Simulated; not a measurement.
# Silver: optical mass, zero of ε₁, and infrared reflectivity and penetration depth from a computed Drude plasma energy

## What is wanted

A group that designs silver mirrors or metal-clad waveguides needs to know how much light is lost at each reflection, how thick the film must be to act as bulk metal, and where in the spectrum the metallic response ends. The working energy here is 0.8 eV, a vacuum wavelength of about 1550 nm. The optical mass is wanted as well, because it shows whether silver's conduction electrons may be treated as free.

## Model

In a weak field **F** of frequency ω, the Boltzmann equation with a single relaxation time τ gives the change in the occupation of a state with velocity **v** and band energy W:

f₁ = −eτ (**v**·**F**)(−∂f₀/∂W) / (1 − iωτ)

The field is taken as uniform over a mean free path. Summing the current over both spins, and using cubic symmetry and a sharp Fermi surface, gives

σ(ω) = ε₀ω_D²τ / (1 − iωτ)

ω_D² = [e²/(12π³ε₀)] ∫ v² δ(W − W_F) d³k

Transitions between bands add a polarisable background. Taking it as a real constant ε_b is the second main approximation:

ε(ω) = ε_b − ω_D² / (ω² + iω/τ)

This should serve in the infrared, where the Drude term is large and interband absorption is negligible. It is doubtful near the zero of ε₁, because silver's filled d bands begin to absorb in that region.

The band quantities below are computed with the PBE functional at the measured cell. Starting structures of one or more of the runs came from the Crystallography Open Database. The damping Γ = ħ/τ is assumed, not computed.

| quantity | symbol | value | unit | origin |
| --- | --- | --- | --- | --- |
| volume of the cell | V | 17.05 | Å³ | from the cell |
| valence electrons in the cell: 1 Ag × 1 (filled d shells not counted) | N | 1 | – | counted from the periodic table |
| origin of the cell | cell | measured (diffraction) | – | structure |
| k-point mesh of the sum over transitions (the ground-state density came from a 12×12×12 mesh) | k | 18×18×18 | – | setting of the run |
| intraband (Drude) plasma energy from the Fermi-surface average of the band velocities | ħω_D | 9.130 | eV | computed [1] |
| interband part of ε₁ at zero frequency (vacuum's 1 included) | ε_b | 4.926 | – | computed [1] |
| damping ħ/τ assumed in the calculation | Γ | 0.05 | eV | setting of the run |
| photon energy | E | 0.8 | eV | chosen condition |
| interband part of ε₁ at that energy | ε_b(E) | 5.022 | – | computed [1] |
| interband part of ε₁ at the computed zero of ε₁ | ε_b(E_0) | 8.591 | – | computed [1] |
| smearing of the occupations | σ_occ | 0.1 | eV | setting of the run |
| interband part of ε₂ at the chosen energy | ε_2^ib | 3.7×10⁻¹⁰ | – | computed [1] |

[1] Computed: unnamed code, DFT, PBE, plane-wave PAW, default files, scalar-relativistic, independent-particle optical response without local fields.

Constants: ħ^2/2m_0 = 3.81 eV Å²; e^2/4πε_0 = 14.4 eV Å; ħ = 6.5821×10⁻¹⁶ eV s; hc = 1239.8 eV nm.

## Working

**Optical mass.** With one conduction electron per atom, the electron density is

n_e = N/V = 1/(17.05 Å³) = 0.05865 Å⁻³

Free electrons of this density have the plasma energy

ħω_p = √[8π n_e (e²/4πε₀)(ħ²/2m₀)]

ħω_p = √(8π × 0.05865 Å⁻³ × 14.4 eV Å × 3.81 eV Å²) = 8.993 eV

The optical mass is defined by ω_D² = n_e e²/(ε₀m_opt), so

m_opt/m₀ = (ω_p/ω_D)² = (8.993/9.130)² = 0.970

**Zero of ε₁.** Setting the real part of ε to zero gives

E_s = √[(ħω_D)²/ε_b − Γ²]

E_s = √(9.130²/4.926 − 0.05²) eV = √(16.92 − 0.05²) eV = 4.11 eV

The damping term has no visible effect here.

**Dielectric function at E = 0.8 eV.** The assumed damping corresponds to

τ = ħ/Γ = 6.5821×10⁻¹⁶ eV s / 0.05 eV = 13.2 fs

The two parts of ε are

ε₁ = ε_b − (ħω_D)²/(E² + Γ²) = 4.926 − 9.130²/0.6425 = −124.8

ε₂ = (ħω_D)²Γ/[E(E² + Γ²)] = 4.168/(0.8 × 0.6425) = 8.109

**Reflectivity and depth.** From n + iκ = √ε, with n now the refractive index,

|ε| = √(124.8² + 8.109²) = 125.06

κ = √[(|ε| − ε₁)/2] = √[(125.06 + 124.8)/2] = 11.18

n = ε₂/(2κ) = 8.109/(2 × 11.18) = 0.3627

Fresnel's formula at normal incidence gives the absorbed share of a thick film:

1 − R = 4n/[(n + 1)² + κ²] = 4 × 0.3627/(1.3627² + 11.18²) = 0.0114

The reflectivity is therefore R = 1 − 0.0114, or about 0.99. The intensity inside the metal falls to 1/e at

δ = λ/(4πκ) = (hc/E)/(4πκ) = (1239.8 eV nm/0.8 eV)/(4π × 11.18) = 11.0 nm

**Limiting case.** For Γ ≪ E ≪ E_s, κ ≈ ħω_D/E and n ≈ Γħω_D/(2E²). Then

1 − R ≈ 2Γ/(ħω_D)

δ ≈ c/(2ω_D)

The first gives about 0.011. Neither expression contains the photon energy, so both results hold roughly across the near infrared. The loss follows the damping directly, while the depth hardly depends on it.

| quantity | this estimate | held against | unit | estimate less reference |
| --- | --- | --- | --- | --- |
| first zero of ε₁, against the full computed dielectric function (frequency-dependent interband part) | 4.11 | 3.07 (a) | eV | +1.04 (+34 %) |
| ε₁ at the chosen energy | −124.8 | −124.5 (a) | – | −0.30 (−0.2 %) |
| absorbed share, against Fresnel's formula on the full ε | 0.0114 | 0.0115 (a) | – | −1.0×10⁻⁴ (−0.9 %) |
| penetration depth, from the full ε | 11.0 | 11.0 (a) | nm | 0 (+0.0 %) |

(a) Full calculation, as in [1].

## What the comparison supports

**Infrared values.** The depth agrees with the fuller calculation to the digits shown, and the absorbed share to one unit in its last digit. This confirms that a constant background is sufficient at 0.8 eV, where the computed interband part of ε₂ is only 3.7×10⁻¹⁰. It does not test the loss itself, because both sides use the same ħω_D and the same assumed Γ.

The depth of 11.0 nm varies nearly as 1/ω_D, so an error of 2 % in the plasma energy would shift it by about 2 %. Over five such depths, about 55 nm, the intensity falls by e⁻⁵, to below 1 %; a film of that thickness or more acts as bulk metal for most purposes. The reflectivity of about 0.99 is conditional on Γ = 0.05 eV: halving the damping would halve the loss. Clean silver is an excellent conductor and should scatter less than assumed, whereas small grains and rough surfaces act the other way. At a typical metallic Fermi velocity of roughly 10⁶ m/s, the mean free path is of the order of 10 nm. That is comparable with δ, so surface collisions can add to the loss. A reliable figure needs Γ from infrared ellipsometry, or a direct reflectance measurement, on the actual film.

**Optical mass.** The value 0.970 restates the computed ħω_D and has no independent check here. An error of 2 % in ħω_D would shift the mass by 4 %, more than its distance from 1. The safe reading is a mass equal to the free-electron mass within a few per cent. The run puts the numerical error of ω_D² at only about 0.4 %, so the main doubt lies in the PBE band velocities, which a fit to measured infrared data would test.

**Zero of ε₁.** The estimate is 1.04 eV above the fuller calculation, and the constant background is the main cause. At the computed zero the interband part has risen to 8.591, which is 1.74 times its static value. Since E_s varies as ε_b^(−1/2), this lowers the estimate by a factor of about 1.3, to roughly 3.1 eV, and accounts for nearly all of the miss. The small remainder comes from higher bands, which the full calculation includes and the tabulated ε_b leaves out; they add about 0.25 to ε₁ and also make up most of the difference in ε₁ at 0.8 eV. This correction of the estimate is a diagnosis rather than a prediction, since the larger background was read at the zero already found.

The reference of 3.07 eV is itself probably too low for real silver. PBE places silver's d bands too close to the Fermi level, by roughly 1 eV, so the interband rise begins too early. Real silver still reflects well in the violet and loses its reflectivity only in the near ultraviolet. The constant-background estimate errs upward within the same model, so if 4.11 eV lay nearer to a measured zero, that would come from cancelling errors. Settling this number requires ellipsometry through the near ultraviolet, or a calculation with corrected d-band energies and a frequency-dependent background.

The run (SCF, optical response and bands, PBE, Ag, 1 atom, k-mesh 12×12×12, cutoff 420 eV, dense mesh 18×18×18) took 7.4 s on 4 threads of Arm Neoverse V1, shared host.
